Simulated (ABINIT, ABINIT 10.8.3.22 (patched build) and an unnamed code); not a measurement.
**Do two plane-wave codes agree on CaS (Oldhamite)?**

At matched settings, how closely do two programs agree for CaS (Oldhamite)?

Calculated with ABINIT 10.8.3.22 (patched build) and the unnamed code; LDA and many-body steps on it, plane waves.

This is a report of a sequence of runs, with most program output left out.

The database entry behind the starting cell differs from later determinations by our own check (0.1 to 0.3 % short, probably kX units), so it need not match the best structure at ambient conditions.

### Step 1. Set-up

The structure is cubic, space group Fm-3m (No. 225). Conventional cell: a = 5.686 Å, b = 5.686 Å, c = 5.686 Å, α = 90.00°, β = 90.00°, γ = 90.00°. Nearest to Ca lie 6 S at 2.84 Å. Nearest to S lie 6 Ca at 2.84 Å. Farther neighbours and most contacts between anions are not listed.

The cell and positions come from the Crystallography Open Database and are kept as given unless a step says otherwise.

### Step 2. Empty states on the mesh, 4×4×4 mesh, 122 bands

This step: ABINIT 10.8.3.22 (patched build); DFT, LDA, plane waves, norm-conserving pseudopotentials.

The sums over transitions need many empty states on a uniform mesh; this step solves for them.

File run.abi:

```
acell 3*1.0 Angstrom
rprim 
  -0.000000000000 2.843000000000 2.843000000000
  2.843000000000 -0.000000000000 2.843000000000
  2.843000000000 2.843000000000 -0.000000000000
ntypat 2
znucl 20 16
natom 2
typat 1 2
xred 
  0.000000000000 0.000000000000 0.000000000000
  0.500000000000 0.500000000000 0.500000000000
pp_dirpath "pseudos"
pseudos "Ca.upf, S.upf"
ecut 30
ngkpt 4 4 4
nshiftk 1
shiftk 0 0 0
kptopt 1
chksymbreak 0
iscf -2
irdden 1
istwfk *1
nband 122
nbdbuf 10
tolwfr 1e-09
nstep 60
prtvol 0
indata_prefix "in"
outdata_prefix "out"
tmpdata_prefix "tmp"
```

Run with:

```
abinit run.abi > log
```

Numbers from this step:

- gap: 2.141 eV
- k of the valence top: 0, 0, 0
- k of the conduction bottom: 0.5, 0.5, 0
- least direct gap: 2.965 eV
- k points computed: 8
- lowest point of the top converged band, above the valence top: 85.6002 eV

On this mesh the gap is 2.141 eV.

The density comes from a self-consistent run that is not shown.

### Step 3. Screening, 4×4×4 mesh, 50 bands, screening to 114.3 eV

The RPA dielectric matrix is built and inverted for each q.

This step: RPA screening on LDA, plane waves, norm-conserving pseudopotentials.

Changes to run.abi since step 2:

```diff
@@ -20,10 +20,11 @@
 chksymbreak 0
-iscf -2
-irdden 1
 istwfk *1
-nband 122
-nbdbuf 10
-tolwfr 1e-09
-nstep 60
-prtvol 0
+occopt 1
+irdwfk 1
+optdriver 3
+nband 50
+ecuteps 4.2
+inclvkb 2
+awtr 1
+symchi 1
 indata_prefix "in"
```

Run with:

```
abinit run.abi > log
```

This step gave:

| Quantity | Value |
| --- | --- |
| ε∞ with local fields, on this mesh, along the program's q direction | 5.419 |
| the same without local fields | 6.323 |
| plasma frequency | 21.91 eV |
| plane waves in the screening matrix | 137 |

Local fields lower ε∞ by 14 %. On a Γ-centred mesh this coarse the value itself is usually too large, while a short band sum pulls it down.

### Step 4. ABINIT, norm-conserving, Godby-Needs plasmon pole

The self-energy is evaluated for the states that the input lists, and the levels follow from it, in one-shot runs by the linearised quasiparticle equation.

This step: G0W0 on LDA, plane waves, norm-conserving pseudopotentials.

Changes to run.abi since step 3:

```diff
@@ -23,8 +23,17 @@
 irdwfk 1
-optdriver 3
+optdriver 4
 nband 50
+gwcalctyp 0
+ecutsigx 30
+symsigma 1
+nkptgw 2
+kptgw 
+  0.0000000000 0.0000000000 0.0000000000
+  0.5000000000 0.5000000000 0.0000000000
+bdgw 
+  6 12
+  7 10
 ecuteps 4.2
-inclvkb 2
-awtr 1
-symchi 1
+irdscr 1
+ppmodel 1
 indata_prefix "in"
```

Run with:

```
abinit run.abi > log
```

Numbers from this step:

```
G0W0 gap on the points computed              : 4.146 eV
starting gap on the mesh                     : 2.141 eV
k of the valence top                         : 0, 0, 0
k of the conduction bottom                   : 0.5, 0.5, 0
Z at the valence top                         : 0.784
Z at the conduction bottom                   : 0.818
least direct G0W0 gap on the computed points : 5.05 eV
```

The gap on the mesh goes from 2.14 eV to 4.15 eV, a correction of +2.01 eV.

### Step 5. Screening, 4×4×4 mesh, 50 bands, screening to 114.3 eV

This step: RPA screening on LDA, plane waves, norm-conserving pseudopotentials.

Changes to run.abi since step 4:

```diff
@@ -23,17 +23,14 @@
 irdwfk 1
-optdriver 4
+optdriver 3
 nband 50
-gwcalctyp 0
-ecutsigx 30
-symsigma 1
-nkptgw 2
-kptgw 
-  0.0000000000 0.0000000000 0.0000000000
-  0.5000000000 0.5000000000 0.0000000000
-bdgw 
-  6 12
-  7 10
 ecuteps 4.2
-irdscr 1
-ppmodel 1
+inclvkb 2
+awtr 1
+symchi 1
+gwcalctyp 2
+nfreqre 16
+freqremax 40 eV
+nfreqim 8
+spmeth 1
+nomegasf 120
 indata_prefix "in"
```

Run with:

```
abinit run.abi > log
```

This step gave:

```
ε∞ with local fields, on this mesh, along the program's q direction : 5.448
the same without local fields                                       : 6.360
plasma frequency                                                    : 21.91 eV
plane waves in the screening matrix                                 : 137
```

### Step 6. ABINIT, norm-conserving, contour deformation

This step: G0W0 on LDA, plane waves, norm-conserving pseudopotentials.

Changes to run.abi since step 5:

```diff
@@ -23,14 +23,16 @@
 irdwfk 1
-optdriver 3
+optdriver 4
 nband 50
+gwcalctyp 2
+ecutsigx 30
+symsigma 1
+nkptgw 2
+kptgw 
+  0.0000000000 0.0000000000 0.0000000000
+  0.5000000000 0.5000000000 0.0000000000
+bdgw 
+  6 12
+  7 10
 ecuteps 4.2
-inclvkb 2
-awtr 1
-symchi 1
-gwcalctyp 2
-nfreqre 16
-freqremax 40 eV
-nfreqim 8
-spmeth 1
-nomegasf 120
+irdscr 1
 indata_prefix "in"
```

Run with:

```
abinit run.abi > log
```

Numbers from this step:

- G0W0 gap on the points computed: 4.126 eV
- starting gap on the mesh: 2.141 eV
- k of the valence top: 0, 0, 0
- k of the conduction bottom: 0.5, 0.5, 0
- Z at the valence top: 0.756
- Z at the conduction bottom: 0.795
- least direct G0W0 gap on the computed points: 5.016 eV

Against G0W0 in ABINIT (4×4×4 mesh, 50 bands, screening to 114.3 eV, Godby-Needs plasmon pole), the gap moves by −0.020 eV.

### Step 7. The unnamed code, norm-conserving, Godby-Needs plasmon pole

This step: unnamed code; G0W0 on LDA, plane waves, norm-conserving pseudopotentials.

G0W0 replaces the xc potential by the self-energy, built once from these orbitals. Only a window of levels is corrected, while the sums run over the empty bands that the input names.

File input.yaml:

```yaml
crystal:
  lattice:
    - [0.0, 2.843, 2.843]
    - [2.843, 0.0, 2.843]
    - [2.843, 2.843, 0.0]
  atoms:
    - { symbol: Ca, position: [0.0, 0.0, 0.0] }
    - { symbol: S, position: [0.5, 0.5, 0.5] }
kpoints:
  mp_grid: { grid: [4, 4, 4] }
hamiltonian:
  xc: lda
  pseudopotentials: { kind: nc, accuracy: standard }
scf:
  occupations: { method: fixed }
gw:
  n_empty_bands: 42
  ecut_chi: 114.29
  qp_bands: [v2, c2]
  qp_kpoints: [[0.0, 0.0, 0.0], [0.5, 0.5, 0.0]]
  screening: { model: godby_needs }
  pair_densities: pseudo
  plasmon_pole_fit_frequency: 21.9097
basis:
  ecutwfc: 816.34
```

Run with:

```
dft run input.yaml --threads 1 --pin off --max-ram 1382MiB --backend cpu --events-out ev --progress --plain --runs-dir out
```

Run time: 4 s. Hardware: 1 thread; peak memory 0.28 GiB.

This step gave:

* G0W0 gap on the points computed: 4.122 eV
* starting gap on the mesh: 2.130 eV
* Z at the valence top: 0.7807
* Z at the conduction bottom: 0.8159
* k of the valence top: 0, 0, 0
* k of the conduction bottom: 0, -0.5, -0.5
* gap by the linearised equation: 4.137 eV

Against G0W0 in ABINIT (4×4×4 mesh, 50 bands, screening to 114.3 eV, Godby-Needs plasmon pole), the gap moves by −0.024 eV.

### Step 8. The unnamed code, PAW, contour deformation

This step: G0W0 on LDA, plane waves, PAW.

input.yaml, the sections that differ from step 7:

```yaml
hamiltonian:
  xc: lda
gw:
  n_empty_bands: 42
  ecut_chi: 114.29
  qp_bands: [v2, c2]
  qp_kpoints: [[0.0, 0.0, 0.0], [0.5, 0.5, 0.0]]
  screening: { model: contour_deformation }
# crystal, kpoints, scf: as in step 7
# basis: removed
```

The job ended after 2.5 s (1 thread; peak memory 0.26 GiB).

Numbers from this step:

| Item | Value |
| --- | --- |
| G0W0 gap on the points computed | 3.872 eV |
| starting gap on the mesh | 2.129 eV |
| Z at the valence top | 0.7616 |
| Z at the conduction bottom | 0.7990 |
| k of the valence top | 0, 0, 0 |
| k of the conduction bottom | 0, -0.5, -0.5 |
| gap by the linearised equation | 3.901 eV |

Against G0W0 in ABINIT (4×4×4 mesh, 50 bands, screening to 114.3 eV, contour deformation), the gap moves by −0.254 eV.

### Step 9. The unnamed code, norm-conserving, contour deformation

This step: G0W0 on LDA, plane waves, norm-conserving pseudopotentials.

Changes to input.yaml since step 8:

```diff
@@ -12,2 +12,3 @@
   xc: lda
+  pseudopotentials: { kind: nc, accuracy: standard }
 scf:
@@ -20 +21,4 @@
   screening: { model: contour_deformation }
+  pair_densities: pseudo
+basis:
+  ecutwfc: 816.34
```

Run time: 4.1 s. Hardware: 1 thread; peak memory 0.26 GiB.

This step gave:

| Item | Value |
| --- | --- |
| G0W0 gap on the points computed | 4.112 eV |
| starting gap on the mesh | 2.130 eV |
| k of the valence top | 0, 0, 0 |
| k of the conduction bottom | 0, -0.5, -0.5 |
| gap by the linearised equation | 4.143 eV |

Against G0W0 in ABINIT (4×4×4 mesh, 50 bands, screening to 114.3 eV, contour deformation), the gap moves by −0.014 eV.

### Step 10. Side by side

Times are wall times on the hardware named with each run, good to a factor of about two.

```csv
run,mesh,bands,screening cutoff (eV),DFT gap (eV),gap on the mesh (eV),direct (eV),ε∞ used,time
"ABINIT, norm-conserving, Godby-Needs plasmon pole",4×4×4,50,114.3,2.141,4.146,5.050,5.42,-
"ABINIT, norm-conserving, contour deformation",4×4×4,50,114.3,2.141,4.126,5.016,5.45,-
"unnamed code, norm-conserving, Godby-Needs plasmon pole",4×4×4,50,114.29,2.130,4.122,-,5.44,4 s
"unnamed code, PAW, contour deformation",4×4×4,50,114.29,2.129,3.872,-,5.44,2.5 s
"unnamed code, norm-conserving, contour deformation",4×4×4,50,114.29,2.130,4.112,-,5.44,4.1 s
```

### Step 11. Outcome

```json
{
  "ABINIT, norm-conserving, Godby-Needs plasmon pole": "4.146 eV",
  "ABINIT, norm-conserving, contour deformation": "4.126 eV",
  "unnamed code, norm-conserving, Godby-Needs plasmon pole": "4.122 eV",
  "unnamed code, PAW, contour deformation": "3.872 eV",
  "unnamed code, norm-conserving, contour deformation": "4.112 eV",
  "known limits": "not at the basis limit; coarse k mesh"
}
```

**Reading.** The unnamed code, norm-conserving, Godby-Needs plasmon pole lies −0.024 eV from ABINIT, norm-conserving, Godby-Needs plasmon pole; the starts differ by −0.011 eV and the shifts by −0.013 eV. The unnamed code solves the quasiparticle equation for its root while ABINIT linearises it; linearised, the unnamed code gives 4.137 eV, −0.009 eV from ABINIT. The unnamed code, PAW, contour deformation lies −0.254 eV from ABINIT, norm-conserving, contour deformation; the starts differ by −0.012 eV and the shifts by −0.242 eV. The unnamed code solves the quasiparticle equation for its root while ABINIT linearises it; linearised, the unnamed code gives 3.901 eV, −0.225 eV from ABINIT. The unnamed code, norm-conserving, contour deformation lies −0.014 eV from ABINIT, norm-conserving, contour deformation; the starts differ by −0.011 eV and the shifts by −0.003 eV. The unnamed code solves the quasiparticle equation for its root while ABINIT linearises it; linearised, the unnamed code gives 4.143 eV, +0.017 eV from ABINIT. Rows with PAW differ in potentials and in the treatment of core-valence exchange; only pairs with norm-conserving files and the same frequency model test the programs themselves. The unnamed code builds its density on the GW mesh itself and its time holds the whole chain; ABINIT read a density from a denser mesh. Bands and cutoff are finite, so the gap is not at the basis limit. The miss can reach some tenths of an eV and take either sign; the mesh is an error of its own. In the G0W0 runs levels were corrected at 2 k points alone, so a gap called «on the mesh» is the least over those, and an edge elsewhere would be missed. The 4×4×4 mesh is coarse for this cell (its supercell is 16 Å along the shortest edge). The RPA ε∞ on it, from the LDA start, is 5.44; such meshes misread the long-range screening, most where the gap is narrow.

[Paths, hosts, dates, memory and timing lines, banners, echoed tables and standing remarks are left out of the program output.]

[Logs are printed without paths, hosts, clocks, repeated set-up lines and the standing remarks that a program may print on its own settings, such as how far it seeks lower states.]

[Runs of the session that timed out or met a known fault of the program may be left out.]

[Hosts, paths, dates, database ids (printed as entryN), source tags and the programs' standing remarks are cut or masked in the printed files.]

[G0W0 gaps are taken among the corrected bands and points alone; a level outside them can change the order at an edge.]

[Where the unnamed code stands beside ABINIT at settings called matched, ABINIT's density can come from a denser mesh and the files from another edition; pairs whose starting gaps differed by over 0.03 eV were left out, so agreement reads better than it is.]
